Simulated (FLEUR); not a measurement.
## LaMnO3: which magnetic order is lowest

Aim: find out whether LaMnO3 carries moments, and which collinear order costs least.

Method: PBE with U = 4 eV on Mn d; all-electron FLAPW, Dirac cores, scalar-relativistic bands, in FLEUR MaX-R8.1.

### 1. The structure

The structure is trigonal, space group R-3c (No. 167). The conventional cell has a = 5.501 Å, b = 5.501 Å, c = 13.276 Å, α = 90.00°, β = 90.00°, γ = 120.00°. Nearest to La lie 12 O at 2.44 to 3.06 Å. Nearest to Mn lie 6 O at 1.96 Å. O has 2 Mn at 1.96 Å and 4 La at 2.44 to 3.06 Å nearest. Farther neighbours and most contacts between anions are not listed.

Coordinates:

```xyz
10
Lattice="2.7504 1.5879 4.4253 -2.7504 1.5879 4.4253 0.0000 -3.1759 4.4253" Properties=species:S:1:pos:R:3 pbc="T T T"
La    0.0000    0.0000    9.9570
La    0.0000    0.0000    3.3190
Mn    0.0000    0.0000    0.0000
Mn    0.0000    0.0000    6.6380
O     0.3119    1.5879    7.7443
O    -1.5311   -0.5239    7.7443
O     1.2193   -1.0641    7.7443
O    -0.3119   -1.5879    5.5317
O     1.5311    0.5239    5.5317
O    -1.2193    1.0641    5.5317
```

### 2. Start 1: ferro ++

The parallel start is the test of whether parallel moments hold. A Hubbard U acts on the open shell, since semilocal functionals spread its electrons too much.

inpgen writes inp.xml from crystal.txt; cutoffs, mixing, functional, smearing and local orbitals are then set in the file. The k list default-1 (kpts.xml, not shown) is a Γ-centred 6×6×6 mesh; where the ranks do not divide the number of points, some are split in two of half the weight.

inp.xml reads:

```
<?xml version="1.0" encoding="UTF-8" standalone="no"?>
<fleurInput fleurInputVersion="0.39">
   <comment>
      LaMnO3
   </comment>
   <calculationSetup>
      <cutoffs Kmax="4.4" Gmax="13.2" GmaxXC="13.2" numbands="0"/>
      <scfLoop itmax="120" minDistance="0.0001" maxIterBroyd="15" imix="Anderson" alpha="0.05" precondParam="0.0" spinf="2.0" sdNocoIR="T"/>
      <coreElectrons ctail="T" frcor="F" kcrel="0" coretail_lmax="0"/>
      <xcFunctional name="pbe" relativisticCorrections="F"/>
      <magnetism jspins="2"/>
      <soc l_soc="F" theta="0.0" phi="0.0" spav="F"/>
      <expertModes spex="0" secvar="F"/>
      <geometryOptimization l_f="F" forcealpha="1.0" forcemix="BFGS" epsdisp="0.00001" epsforce="0.00001"/>
      <ldaU l_linMix="F" mixParam="0.05" spinf="1.0"/>
   </calculationSetup>
   <cell>
      <bzIntegration valenceElectrons="88.0" mode="hist" fermiSmearingEnergy="0.00183747">
         <kPointListSelection listName="default-1"/>
         <xi:include xmlns:xi="http://www.w3.org/2001/XInclude" href="kpts.xml"> </xi:include>
      </bzIntegration>
      <xi:include xmlns:xi="http://www.w3.org/2001/XInclude" href="sym.xml"> </xi:include>
      <bulkLattice scale="1.0">
         <bravaisMatrix>
            <row-1>    5.1975027331376342     3.0007796020895179     8.3626680100002098</row-1>
            <row-2>   -5.1975027331376342     3.0007796020895179     8.3626680100002098</row-2>
            <row-3>    0.0000000000000000    -6.0015592041790358     8.3626680100002098</row-3>
         </bravaisMatrix>
      </bulkLattice>
   </cell>
   <atomSpecies>
      <species name="Lanthanum (La)" element="La" atomicNumber="57">
         <mtSphere radius="2.8" gridPoints="925" logIncrement="0.014"/>
         <atomicCutoffs lmax="10" lnonsphr="8"/>
         <electronConfig flipSpins="F">
            <coreConfig>(1s1/2) (2s1/2) (2p1/2) (2p3/2) (3s1/2) (3p1/2) (3p3/2) (4s1/2) (3d3/2) (3d5/2) (4p1/2) (4p3/2) (4d3/2) (4d5/2)</coreConfig>
            <valenceConfig>(5s1/2) (5p1/2) (5p3/2) (6s1/2) (5d3/2) (5d5/2)</valenceConfig>
            <stateOccupation state="(5d3/2)" spinUp="0.200000" spinDown="0.200000"/>
            <stateOccupation state="(5d5/2)" spinUp="0.300000" spinDown="0.300000"/>
         </electronConfig>
         <energyParameters s="6" p="6" d="5" f="4"/>
         <lo type="SCLO" l="0" n="5" eDeriv="0"/>
         <lo type="SCLO" l="1" n="5" eDeriv="0"/>
      </species>
      <species name="Manganese 4.501" element="Mn" atomicNumber="25">
         <mtSphere radius="2.31" gridPoints="763" logIncrement="0.016"/>
         <atomicCutoffs lmax="8" lnonsphr="6"/>
         <electronConfig flipSpins="F">
            <coreConfig>(1s1/2) (2s1/2) (2p1/2) (2p3/2)</coreConfig>
            <valenceConfig>(3s1/2) (3p1/2) (3p3/2) (4s1/2) (3d3/2) (3d5/2)</valenceConfig>
            <stateOccupation state="(3d3/2)" spinUp="1.7505" spinDown="0.2495"/>
            <stateOccupation state="(3d5/2)" spinUp="3.0" spinDown="0.0"/>
         </electronConfig>
         <energyParameters s="4" p="4" d="3" f="4"/>
         <ldaU l="2" U="4.0" J="0.0" l_amf="F"/>
         <lo type="SCLO" l="0" n="3" eDeriv="0"/>
         <lo type="SCLO" l="1" n="3" eDeriv="0"/>
      </species>
      <species name="Oxygen (O)" element="O" atomicNumber="8">
         <mtSphere radius="1.3" gridPoints="431" logIncrement="0.024"/>
         <atomicCutoffs lmax="6" lnonsphr="4"/>
         <electronConfig flipSpins="F">
            <coreConfig>(1s1/2)</coreConfig>
            <valenceConfig>(2s1/2) (2p1/2) (2p3/2)</valenceConfig>
            <stateOccupation state="(2p1/2)" spinUp="0.666667" spinDown="0.666667"/>
            <stateOccupation state="(2p3/2)" spinUp="1.333333" spinDown="1.333333"/>
         </electronConfig>
         <energyParameters s="2" p="2" d="3" f="4"/>
      </species>
   </atomSpecies>
   <atomGroups>
      <atomGroup species="Lanthanum (La)">
         <relPos label="                   1">-1.000/4.000 -1.000/4.000 -1.000/4.000</relPos>
         <relPos label="                   2">1.000/4.000 1.000/4.000 1.000/4.000</relPos>
         <force calculate="T" relaxXYZ="TTT"/>
      </atomGroup>
      <atomGroup species="Manganese 4.501">
         <relPos label="                   3">.0000000000 .0000000000 .0000000000</relPos>
         <relPos label="                   4">1.000/2.000 1.000/2.000 1.000/2.000</relPos>
         <force calculate="T" relaxXYZ="TTT"/>
      </atomGroup>
      <atomGroup species="Oxygen (O)">
         <relPos label="                   5">-.1933000000 -.3067000000 1.000/4.000</relPos>
         <relPos label="                   6">1.000/4.000 -.1933000000 -.3067000000</relPos>
         <relPos label="                   7">-.3067000000 1.000/4.000 -.1933000000</relPos>
         <relPos label="                   8">.1933000000 .3067000000 -1.000/4.000</relPos>
         <relPos label="                   9">-1.000/4.000 .1933000000 .3067000000</relPos>
         <relPos label="                  10">.3067000000 -1.000/4.000 .1933000000</relPos>
         <force calculate="T" relaxXYZ="TTT"/>
      </atomGroup>
   </atomGroups>
   <output dos="F" band="F" slice="F">
      <bandDOS minEnergy="-.5*Htr" maxEnergy="0.5*Htr" sigma="0.015" storeEVData="T"/>
      <plotting iplot="0" polar="F">
         <plot TwoD="T" vec1="  1.0  0.0  0.0" vec2="  0.0  1.0  0.0" vec3="  0.0  0.0  1.0" zero="  0.0  0.0  0.0" file="plot"/>
      </plotting>
      <moessbauerParams electricFieldGradient="F" isomerShift="F" coreHyperfine="F" valenceHyperfine="F"/>
   </output>
</fleurInput>
```

crystal.txt reads:

```
LaMnO3
&input film=F cartesian=F /
2.75040000002  1.58794418039  4.42533333330
-2.75040000002  1.58794418039  4.42533333330
0.00000000000  -3.17588836078  4.42533333330
1.8897261246
1.0 1.0 1.0

10
57 0.75000000000  0.75000000000  0.75000000000
57 0.25000000000  0.25000000000  0.25000000000
25 0.00000000000  0.00000000000  0.00000000000 : 4.501
25 0.50000000000  0.50000000000  0.50000000000 : 4.501
8 0.80670000000  0.69330000000  0.25000000000
8 0.25000000000  0.80670000000  0.69330000000
8 0.69330000000  0.25000000000  0.80670000000
8 0.19330000000  0.30670000000  0.75000000000
8 0.75000000000  0.19330000000  0.30670000000
8 0.30670000000  0.75000000000  0.19330000000

&kpt div1=6 div2=6 div3=6 gamma=T /
```

Started as:

```console
> OMP_NUM_THREADS=1 inpgen -f crystal.txt > inpgen.log  # inp.xml is then edited as shown
> OMP_NUM_THREADS=1 mpirun -n 4 fleur_MPI > fleur.log
```

The log of the run:

```text
Welcome to FLEUR        (www.flapw.de)
      MaX-Release 8.1          (www.max-centre.eu)

 ========== k-point set info ==========
 Selected k-point list: default-1
 k-point list type: mesh
 6 x 6 x 6
 Number of k points: 32

 ------------Calculation Setup---------------------------
 Number of MPI-tasks      :            4
 Number of PE/node        :            4
 Number of OMP-threads    :            1
 k-points in parallel     :            4
 pe's per k-point         :            1
 No of k-point loops      :            8
 Eigenvalue solver        :       lapack
 Number of basis functions:         1200
 Approximate size of matrices (H+S) per k-point:         0.021 GB
 --------------------------------------------------------
 no density matrix found ... skipping LDA+U
 Reset of history
 Iteration:     1   Distance:      25.43949878 me/bohr^3
 Iteration:     2   Distance:      21.47189178 me/bohr^3
 Iteration:     3   Distance:      18.07668360 me/bohr^3
 Iteration:     4   Distance:       8.62908651 me/bohr^3
 Iteration:     5   Distance:       8.93379081 me/bohr^3
 Iteration:     6   Distance:       3.44291721 me/bohr^3
 Iteration:     7   Distance:       0.97458138 me/bohr^3
 Iteration:     8   Distance:       0.89196960 me/bohr^3
 Iteration:     9   Distance:       0.40499331 me/bohr^3
 Iteration:    10   Distance:       0.27965533 me/bohr^3
 Iteration:    11   Distance:       0.04282005 me/bohr^3
 Iteration:    12   Distance:       0.03665277 me/bohr^3
 Iteration:    13   Distance:       0.00834865 me/bohr^3
 Iteration:    14   Distance:       0.00660486 me/bohr^3
 Iteration:    15   Distance:       0.00221748 me/bohr^3
 Iteration:    16   Distance:       0.00052749 me/bohr^3
 Iteration:    17   Distance:       0.00050205 me/bohr^3
 Iteration:    18   Distance:       0.00028461 me/bohr^3
 Iteration:    19   Distance:       0.00010102 me/bohr^3
 Iteration:    20   Distance:       0.00005765 me/bohr^3

 ********************************************************************
 Run finished successfully
 Stop message:
   all done
 ********************************************************************

--- out.xml (last complete iteration) ---
<iteration numberForCurrentRun="   20" overallNumber="   20">
         [... left out ...]
         <bandgap value="0.0031230309" units="eV"/>
         <sumValenceSingleParticleEnergies value="-7.5055833148" units="Htr"/>
         <FermiEnergy value="0.6044272322" units="Htr"/>
         <valenceDensity>
            <mtCharges spin="1">
               <mtCharge atomType="1" total="4.3231461" s="1.0199290" p="2.8623642" d="0.3009769" f="0.1220684"/>
               <mtCharge atomType="2" total="8.8620353" s="1.1652613" p="3.2310826" d="4.3788710" f="0.0634581"/>
               <mtCharge atomType="3" total="2.0561842" s="0.6471802" p="1.4061855" d="0.0024757" f="0.0002863"/>
            </mtCharges>
            <mtCharges spin="2">
               <mtCharge atomType="1" total="4.2969996" s="1.0190854" p="2.8616100" d="0.2865217" f="0.1131379"/>
               <mtCharge atomType="2" total="4.9813709" s="1.1400259" p="3.2072119" d="0.5462819" f="0.0627028"/>
               <mtCharge atomType="3" total="2.0629136" s="0.6400623" p="1.4218277" d="0.0008709" f="0.0001284"/>
            </mtCharges>
            <spinDependentCharge spin="1" total="48.0000000" interstitial="9.2925319" mtSpheres="38.7074681"/>
            <spinDependentCharge spin="2" total="40.0000000" interstitial="9.0657775" mtSpheres="30.9342225"/>
            <totalCharge value="88.0000000000"/>
         </valenceDensity>
         [... left out ...]
         <allElectronCharges>
            <spinDependentCharge spin="1" total="110.0000000" interstitial="9.2927652" mtSpheres="100.7072347"/>
            <spinDependentCharge spin="2" total="102.0000000" interstitial="9.0660107" mtSpheres="92.9339893"/>
            <totalCharge value="211.9999999651"/>
         </allElectronCharges>
         <magneticMomentsInMTSpheres units="muBohr">
            <globalMagMoment atomType="1" vec="0.00000   0.00000   0.02615"/>
            <localMagMoment atomType="1" vec="0.00000   0.00000   0.02615"/>
            <globalMagMoment atomType="2" vec="0.00000   0.00000   3.88066"/>
            <localMagMoment atomType="2" vec="0.00000   0.00000   3.88066"/>
            <globalMagMoment atomType="3" vec="0.00000   0.00000  -0.00673"/>
            <localMagMoment atomType="3" vec="0.00000   0.00000  -0.00673"/>
         </magneticMomentsInMTSpheres>
         <moessbauerParams unitsHFF="kG" unitsIS="e/bohr^3" unitsEFG="Htr/bohr^2">
         </moessbauerParams>
         <totalEnergy value="   -19764.4215507876" units="Htr">
            <sumOfEigenvalues value="   -11990.8447842609">
               <coreElectrons value="-11983.3392009461"/>
               <valenceElectrons value="-7.5055833148"/>
            </sumOfEigenvalues>
            <densityCoulombPotentialIntegral value="-32240.7809320652"/>
            <densityEffectivePotentialIntegral value="-32976.3283760807"/>
            <chargeDenXCDenIntegral value="-564.6412516843"/>
            <FockExchangeEnergyValence value="0.0000000000"/>
            <FockExchangeEnergyCore value="0.0000000000"/>
            <atomTypeDependentContributions atomType="1">
               <electronNucleiInteractionDifferentMTs value="20644.7180484556"/>
               <MadelungTerm value="-78.1777134789"/>
            </atomTypeDependentContributions>
            <atomTypeDependentContributions atomType="2">
               <electronNucleiInteractionDifferentMTs value="2762.2307004265"/>
               <MadelungTerm value="-25.5529053786"/>
            </atomTypeDependentContributions>
            <atomTypeDependentContributions atomType="3">
               <electronNucleiInteractionDifferentMTs value="511.2226172262"/>
               <MadelungTerm value="-43.5535400782"/>
            </atomTypeDependentContributions>
            <dftUCorrection value="-0.5821001537"/>
            <tkbTimesEntropy value="0.0004552352"/>
            <freeEnergy value="-19764.4220060228"/>
            <extrapolationTo0K value="-19764.4217784052"/>
         </totalEnergy>
         <ldaUDensityMatrix>
            <densityMatrixFor spin="1" atomType="2" uIndex="1" l="2" U="4.00000000" J="0.00000000">
               (+0.88532,+0.00000) (+0.00000,+0.00000) (+0.00000,+0.00000) (+0.05980,-0.06963) (+0.00000,+0.00000)
               (+0.00000,+0.00000) (+0.82847,+0.00000) (+0.00000,+0.00000) (+0.00000,+0.00000) (-0.05980,+0.06963)
               (+0.00000,+0.00000) (+0.00000,+0.00000) (+0.95128,+0.00000) (+0.00000,+0.00000) (+0.00000,+0.00000)
               (+0.05980,+0.06963) (+0.00000,+0.00000) (+0.00000,+0.00000) (+0.82847,+0.00000) (+0.00000,+0.00000)
               (+0.00000,+0.00000) (-0.05980,-0.06963) (+0.00000,+0.00000) (+0.00000,+0.00000) (+0.88532,+0.00000)
            </densityMatrixFor>
            <densityMatrixFor spin="2" atomType="2" uIndex="1" l="2" U="4.00000000" J="0.00000000">
               (+0.10223,+0.00000) (+0.00000,+0.00000) (+0.00000,+0.00000) (-0.03201,+0.05487) (+0.00000,+0.00000)
               (+0.00000,+0.00000) (+0.14278,+0.00000) (+0.00000,+0.00000) (+0.00000,+0.00000) (+0.03201,-0.05487)
               (+0.00000,+0.00000) (+0.00000,+0.00000) (+0.05626,+0.00000) (+0.00000,+0.00000) (+0.00000,+0.00000)
               (-0.03201,-0.05487) (+0.00000,+0.00000) (+0.00000,+0.00000) (+0.14278,+0.00000) (+0.00000,+0.00000)
               (+0.00000,+0.00000) (+0.03201,+0.05487) (+0.00000,+0.00000) (+0.00000,+0.00000) (+0.10223,+0.00000)
            </densityMatrixFor>
         </ldaUDensityMatrix>
         <ldaUDensityMatrixConvergence>
            <distance spin="1" distance="0.000002"/>
            <distance spin="2" distance="0.000001"/>
         </ldaUDensityMatrixConvergence>
         <densityConvergence units="me/bohr^3">
            <chargeDensity spin="1" distance="0.0000425608"/>
            <chargeDensity spin="2" distance="0.0000361045"/>
            <overallChargeDensity distance="0.0000576487"/>
            <spinDensity distance="0.0000539123"/>
         </densityConvergence>
      </iteration>
```

Elapsed: 3.1 min, on 4 MPI ranks of Intel Xeon Platinum 8488C (Sapphire Rapids), shared host; peak memory 0.59 GiB.

Spin moment in the muffin-tin sphere by atom:

| atom | spin moment in the muffin-tin sphere (μB) |
| --- | --- |
| La1 | 0.03 |
| La2 | 0.03 |
| Mn3 | 3.88 |
| Mn4 | 3.88 |
| O5 | -0.01 |
| O6 | -0.01 |
| O7 | -0.01 |
| O8 | -0.01 |
| O9 | -0.01 |
| O10 | -0.01 |

This step gave:

| Quantity | Value |
| --- | --- |
| free energy | -537817.3211 eV |
| program's band gap on this mesh (in a metal only a level spacing) | 0.003123 eV |
| magnetization | 8 μB |
| final state | ferromagnetic |

After 20 cycles the largest moment stands at 3.88 μB.

(Part 1 of 2 ends here.)

[Logs and program files are shortened in this print: banners, set-up blocks, solver, clock and traceback lines can be left out without a mark of their own.]

[Logs are printed without paths, hosts, clocks, repeated set-up lines and the standing remarks that a program may print on its own settings, such as how far it seeks lower states.]

[Hosts, paths, dates, database ids (printed as entryN), source tags and the programs' standing remarks are cut or masked in the printed files.]

[Where a cell is said to come from a database of computed structures, the database is the Materials Project.]
